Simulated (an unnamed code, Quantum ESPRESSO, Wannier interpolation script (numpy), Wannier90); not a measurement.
# MgCd: spin Hall conductivity from Wannier functions, part 2 of 2

How well does MgCd turn a charge current into a spin current?

Quantum ESPRESSO and Wannier90; PBE, plane waves, spinors with spin–orbit coupling; Wannier interpolation.

So far. Step 2 (Self-consistent run): The run, held to time reversal, converged; its Fermi energy lies at 10.81 eV on this program's zero.

**7. Check of the interpolation**

Level of this step: PBE plane-wave DFT on spinors with spin-orbit coupling, PseudoDojo norm-conserving fully relativistic potentials; Wannier interpolation (Wannier90).

Before any sum the model is held against the path.

File w.win:

```
(the same file with)
geninterp = true
```

On the command line:

```sh
$ OMP_NUM_THREADS=1 postw90.x w > geninterp.out
```

What it wrote:

```text
[excerpt: banners, tables of k-points and intermediate centres left out]
                                    SYSTEM
                                    ------
                              Lattice Vectors (Ang)
                    a_1     3.314288   0.000000   0.000000
                    a_2     0.000000   3.314288   0.000000
                    a_3     0.000000   0.000000   3.835538
                   Unit Cell Volume:      42.13148  (Ang^3)
                        Reciprocal-Space Vectors (Ang^-1)
                    b_1     1.895788   0.000000   0.000000
                    b_2     0.000000   1.895788   0.000000
                    b_3     0.000000   0.000000   1.638149
 *----------------------------------------------------------------------------*
 |   Site       Fractional Coordinate          Cartesian Coordinate (Ang)     |
 +----------------------------------------------------------------------------+
 | mg   1   0.50000   0.50000   0.50000   |    1.65714   1.65714   1.91777    |
 | cd   1   0.00000   0.00000   0.00000   |    0.00000   0.00000   0.00000    |
 *----------------------------------------------------------------------------*
 *-------------------------------- POSTW90 -----------------------------------*
 |  Number of Wannier Functions               :                26             |
 |  Number of electrons per state             :                 1             |
 |  Scissor shift applied to conduction bands :             0.000             |
 |  Number of valence bands                   :       not defined             |
 |  Fermi energy (eV)                         :             0.000             |
 |  Output verbosity (1=low, 5=high)          :                 1             |
 |  Timing Level (1=low, 5=high)              :                 1             |
[... cut ...]
 *----------------------------------------------------------------------------*
 *----------------------------------------------------------------------------*
 *------------------------Generic Band Interpolation--------------------------*
 |  Compute Properties at given k-points      :                 T             |
 |  Calculate band gradients                  :                 F             |
 |  Write data into a single file             :                 T             |
 *----------------------------------------------------------------------------*
 *---------------------------------- K-MESH ----------------------------------*
 +----------------------------------------------------------------------------+
 |                    Distance to Nearest-Neighbour Shells                    |
 |                    ------------------------------------                    |
 |          Shell             Distance (Ang^-1)          Multiplicity         |
 |          -----             -----------------          ------------         |
 +----------------------------------------------------------------------------+
 | The b-vectors are chosen automatically                                     |
 | The following shells are used:                       1,  2                 |
 +----------------------------------------------------------------------------+
 |                        Shell   # Nearest-Neighbours                        |
 |                        -----   --------------------                        |
 |                          1               2                                 |
 |                          2               4                                 |
 +----------------------------------------------------------------------------+
 | Completeness relation is fully satisfied [Eq. (B1), PRB 56, 12847 (1997)]  |
 +----------------------------------------------------------------------------+
 |                  b_k Vectors (Ang^-1) and Weights (Ang^2)                  |
 |                  ----------------------------------------                  |
 |            No.         b_k(x)      b_k(y)      b_k(z)        w_b           |
 |            ---        --------------------------------     --------        |
 +----------------------------------------------------------------------------+
 |                           b_k Directions (Ang^-1)                          |
 |                           -----------------------                          |
 |            No.           x           y           z                         |
 |            ---        --------------------------------                     |
 +----------------------------------------------------------------------------+
 Reading restart information from file w.chk :
 written on   at 22:08:24 ... done
 *---------------------------------------------------------------------------*
 |                      Generic Band Interpolation routines                  |
 *---------------------------------------------------------------------------*
 |                                All done.                                  |
 *---------------------------------------------------------------------------*
 *===========================================================================*
 *===========================================================================*
 All done: postw90 exiting
```

Wannier model against the run's bands. Electronic bands along the path, in eV, zero at the Fermi level; # counts the bands kept:

```csv
point,#1,#2,#3,#4,#5,#6,#7,#8
Γ,-8.22,-8.22,1.63,1.63,5.00,5.00,5.21,5.21
halfway,-7.28,-7.28,0.17,0.17,2.64,2.64,6.49,6.49
X,-4.54,-4.54,-4.22,-4.22,5.70,5.70,7.48,7.48
halfway,-3.80,-3.80,-3.19,-3.19,3.77,3.77,5.08,5.08
M,-1.49,-1.49,-1.33,-1.33,-1.03,-1.03,1.28,1.28
halfway,-6.35,-6.35,0.66,0.66,1.53,1.53,4.26,4.26
Γ,-8.22,-8.22,1.63,1.63,5.00,5.00,5.21,5.21
halfway,-7.52,-7.52,-1.92,-1.92,6.07,6.07,6.12,6.12
Z,-5.68,-5.68,-5.04,-5.04,8.75,8.75,9.12,9.12
halfway,-4.89,-4.89,-3.99,-3.99,2.49,2.49,3.94,3.94
R,-2.21,-2.21,-2.15,-2.15,-2.00,-2.00,0.05,0.05
```

The same for DFT:

```csv
point,#1,#2,#3,#4,#5,#6,#7,#8
Γ,-8.22,-8.22,1.63,1.63,4.12,4.12,4.99,4.99
X,-4.54,-4.54,-4.22,-4.22,4.63,4.63,6.10,6.10
M,-1.49,-1.49,-1.33,-1.33,-1.03,-1.03,1.28,1.28
Γ,-8.22,-8.22,1.63,1.63,4.12,4.12,4.99,4.99
Z,-5.68,-5.68,-5.04,-5.04,7.12,7.12,7.12,7.12
R,-2.21,-2.21,-2.15,-2.15,-2.00,-2.00,0.05,0.05
```

The first set of electronic bands as a text plot (rows in eV, shown from -8.0 to 8.0 only):

```
    7.7 |       ** ***                              *   *
    7.0 |      *                                   *    *
    6.3 |     *       **                         **      *
    5.7 |   **     ***            ***           *        *
    5.0 |***      *    **                  *****          *
    4.3 | *      *       **          *   ***
    3.7 |  *    *       *       **       **               **
    3.0 |      *           *          ***                   *
    2.3 |   ***          ** *         ***                  *
    1.7 |****              * * *     *** ******              *
    1.0 |    *                *   ***          *            * *
    0.3 |     *             *   **   *                       * **
   -0.3 |                    * *   **                         *
   -1.0 |      *              * ***             *
   -1.7 |       *            ***                 *             *
   -2.3 |        *         **  *                               **
   -3.0 |               ****                      *          ***
   -3.7 |         *  ******     **                 *       ** *
   -4.3 |          *****                            *    ** **
   -5.0 |         *               *                  **** **
   -5.7 |        *                 **                *****
   -6.3 |       *                    *              *
   -7.0 |     **                      ***         **
   -7.7 |  ***                           **     **
         Γ         X          M              Γ        Z         R
```

This step gave:

```yaml
miss_along_the_path_near_the_fermi_energy_r_m_s: 0.1177 eV
miss_along_the_path_near_the_fermi_energy_largest: 0.3014 eV
```

**8. Berry-phase sums**

The spin Berry curvature peaks sharply where spin–orbit coupling splits states near the Fermi energy, so the sum is repeated on finer meshes, and a temperature smooths the occupation step.

A script takes Wannier90's subspace and gauge as they are, with no iterations of its own, and reads the exact spin matrices. Pairs of states closer than 0.02 eV are damped in the spin and orbital sums (the key broadening serves the optics alone). Meshes are rounded to multiples of the Wannier mesh, and the results are averaged over the point group, which imposes its zeros and equalities. 

File berry.in:

```
seed = w
model = wannier90
reduce_mesh = true
fermi_energy = 10.81217
temperature = 300
threads = 2
electrons = 14
meshes = 24 24 24  48 48 48  72 72 72
outer_window = 1.16 36.16
frozen_window = 1.16 13.81
broadening = 0.1
```

On the command line:

```sh
$ python berry.py berry.in
```

What it wrote:

```text
Wannier interpolation of Berry-phase quantities

 bands 54, functions 26, k-points 64 (4 4 4), neighbours 6
 states in the outer window: 40 to 52; frozen: 14 to 22
 subspace: Omega_I = 25.5173 A^2 [...]; least singular value of the projections 3.39e-01; [...]; share on the trial orbitals 0.9692
 total spread 42.8894 A^2
   n      centre (A)                     spread (A^2)
   1    1.6571    1.6571    1.9178     2.3305
   2    1.6571    1.6571    1.9178     2.3305
   3    1.6571    1.6571    1.9178     2.3400
   4    1.6571    1.6571    1.9178     2.3400
   5    1.6571    1.6571    1.9178     2.2178
   6    1.6571    1.6571    1.9178     2.2178
[...]
sums are averaged over 32 operations of the point group (16 with time reversal)
 Fermi level of the model for 14 electrons at 300 K: 10.8074 eV (-5 meV from the typed one)
 model ready after 5 s

 anomalous Hall conductivity at the Fermi level (S/cm)
   mesh            T = 0: yz          zx          xy    |  T: yz          zx          xy       seconds   points summed
   24   24   24          0.0         0.0         0.0  |         0.0         0.0         0.0       8.7     13824
   48   48   48          0.0         0.0         0.0  |         0.0         0.0         0.0       7.8     12544
   72   72   72          0.0         0.0         0.0  |         0.0         0.0         0.0      21.8     35200
 mesh 24 24 24: spin Hall z:xy x:yz y:zx      65.5      25.1      10.4; orbital    -322.9    -362.5    -342.2; Nernst   0.000   0.000   0.000
 mesh 48 48 48: spin Hall z:xy x:yz y:zx      87.1      23.1      26.8; orbital    -336.6    -371.8    -343.9; Nernst   0.000   0.000   0.000
 mesh 72 72 72: spin Hall z:xy x:yz y:zx      85.1      23.8      18.6; orbital    -339.1    -364.2    -341.9; Nernst   0.000   0.000   0.000
 largest part removed by the averaging on the shifted mesh 24 24 24 (noise of model and mesh): ahc 0, shc 8, ohc 35

 at the Fermi level, T = 300 K: states below 13.999, density of states 0.625 /eV a cell
[...]
plasma energies xx yy zz (eV):    8.338    8.338    9.412
[...]
spin Hall conductivity ((hbar/e) S/cm); rows current, columns field
   x         0.0        0.0        0.0
             0.0        0.0       23.8
             0.0      -18.6        0.0
   y         0.0        0.0      -23.8
             0.0        0.0        0.0
            18.6        0.0        0.0
   z         0.0       85.1        0.0
           -85.1        0.0        0.0
             0.0        0.0        0.0
 orbital (atom-centred) Hall conductivity ((hbar/e) S/cm); rows current, columns field
   x         0.0        0.0        0.0
             0.0        0.0     -364.2
             0.0      341.9        0.0
   y         0.0        0.0      364.2
             0.0        0.0        0.0
          -341.9        0.0        0.0
   z         0.0     -339.1        0.0
           339.1        0.0        0.0
             0.0        0.0        0.0
[...]
done after 43 s
```

Wall time 44 s (2 threads); peak memory 0.22 GiB; 86 s of CPU time.

The model misses the run's bands near the Fermi energy by more than 50 meV r.m.s. or 400 meV, so its sums are not taken as properties.

Read from the output:

| Item | Value |
| --- | --- |
| least singular value of the projections | 0.3388 |
| miss along the path near the Fermi energy, r.m.s. | 0.1177 eV |
| miss along the path near the Fermi energy, largest | 0.3014 eV |

**9. Spin Hall conductivity by postw90**

postw90 gives one component by its own formula, as a check of size and sign.

File w.win:

```
(the same file with)
berry = true
berry_task = shc
shc_method = qiao
berry_kmesh = 20 20 20
shc_alpha = 3
shc_beta = 1
shc_gamma = 2
kubo_adpt_smr = false
kubo_smr_fixed_en_width = 0.1
fermi_energy_min = 9.8122
fermi_energy_max = 11.8122
fermi_energy_step = 0.1
```

On the command line:

```sh
$ OMP_NUM_THREADS=1 mpirun -n 2 postw90.x w > shc.out
```

What it wrote:

```text
[excerpt: banners, tables of k-points and intermediate centres left out]
                                    SYSTEM
                                    ------
                              Lattice Vectors (Ang)
                    a_1     3.314288   0.000000   0.000000
                    a_2     0.000000   3.314288   0.000000
                    a_3     0.000000   0.000000   3.835538
                   Unit Cell Volume:      42.13148  (Ang^3)
                        Reciprocal-Space Vectors (Ang^-1)
                    b_1     1.895788   0.000000   0.000000
                    b_2     0.000000   1.895788   0.000000
                    b_3     0.000000   0.000000   1.638149
 *----------------------------------------------------------------------------*
 |   Site       Fractional Coordinate          Cartesian Coordinate (Ang)     |
 +----------------------------------------------------------------------------+
 | mg   1   0.50000   0.50000   0.50000   |    1.65714   1.65714   1.91777    |
 | cd   1   0.00000   0.00000   0.00000   |    0.00000   0.00000   0.00000    |
 *----------------------------------------------------------------------------*
 *-------------------------------- POSTW90 -----------------------------------*
 |  Number of Wannier Functions               :                26             |
 |  Number of electrons per state             :                 1             |
 |  Scissor shift applied to conduction bands :             0.000             |
 |  Number of valence bands                   :       not defined             |
 |  Fermi energy     :      21 steps from    9.812 to   11.812 eV             |
 |  Output verbosity (1=low, 5=high)          :                 1             |
 |  Timing Level (1=low, 5=high)              :                 1             |
[... cut ...]
 +----------------------------------------------------------------------------+
 | Completeness relation is fully satisfied [Eq. (B1), PRB 56, 12847 (1997)]  |
 +----------------------------------------------------------------------------+
 |                  b_k Vectors (Ang^-1) and Weights (Ang^2)                  |
 |                  ----------------------------------------                  |
 |            No.         b_k(x)      b_k(y)      b_k(z)        w_b           |
 |            ---        --------------------------------     --------        |
 +----------------------------------------------------------------------------+
 |                           b_k Directions (Ang^-1)                          |
 |                           -----------------------                          |
 |            No.           x           y           z                         |
 |            ---        --------------------------------                     |
 +----------------------------------------------------------------------------+
 Reading restart information from file w.chk :
 written on   at 22:08:24 ... done
 Reading overlaps from w.mmn in get_AA_R
 Reading spin matrices from w.spn in get_SS_R : Created
 Reading spin matrices from w.spn in get_SHC_R : Created
 Reading overlaps from w.mmn in get_SHC_R
 Properties calculated in module  b e r r y
   * Spin Hall Conductivity
     Qiao's SHC (Phys.Rev.B 98.214402)
     Fermi energy scan
 Calculation started
   k-points       wall      diff
 Interpolation grid: 20 20 20
 Using fixed smearing
       fixed smearing width    0.100 eV
 Output data files related to Spin Hall conductivity:
   * w-shc-fermiscan.dat
 All done: postw90 exiting
```

T = 0 K, mesh [20, 20, 20]. Table of spin Hall conductivity, y:zx by shift of the Fermi energy, zero at the Fermi energy typed for the model:

```csv
shift of the Fermi energy (eV),"spin Hall conductivity, y:zx ((hbar/e) S/cm)"
-1.000,51.8
-0.900,11.1
-0.800,16.3
-0.700,12.1
-0.600,6.6
-0.500,-33.1
-0.400,-7.8
-0.300,173
-0.200,8.7
-0.100,46.1
0.000,69
0.100,-44.2
0.200,15.4
0.300,-43.7
0.400,37.7
0.500,-504
0.600,-473
0.700,-26.7
0.800,-43.4
0.900,-144
1.000,-150
```

The scan is centred on the Fermi energy typed for the model. At zero temperature and on this coarse mesh it is a rough check.

**10. Outcome**

| Property | Result |
| --- | --- |
| Hall conductivities | none obtained |

No Hall value is taken from this chain: the model missed its limits, as told above.

[Logs and program files are shortened in this print: banners, set-up blocks, solver, clock and traceback lines can be left out without a mark of their own.]

[Logs are printed without paths, hosts, clocks, repeated set-up lines and the standing remarks that a program may print on its own settings, such as how far it seeks lower states.]

[Hosts, paths, dates, database ids (printed as entryN), source tags and the programs' standing remarks are cut or masked in the printed files.]

[Where a cell is said to come from a database of computed structures, the database is the Materials Project.]

[Lattice constants of own cells that a recipe calls measured were typed without a cited source.]

[This study's Quantum ESPRESSO runs used version 7.5.]
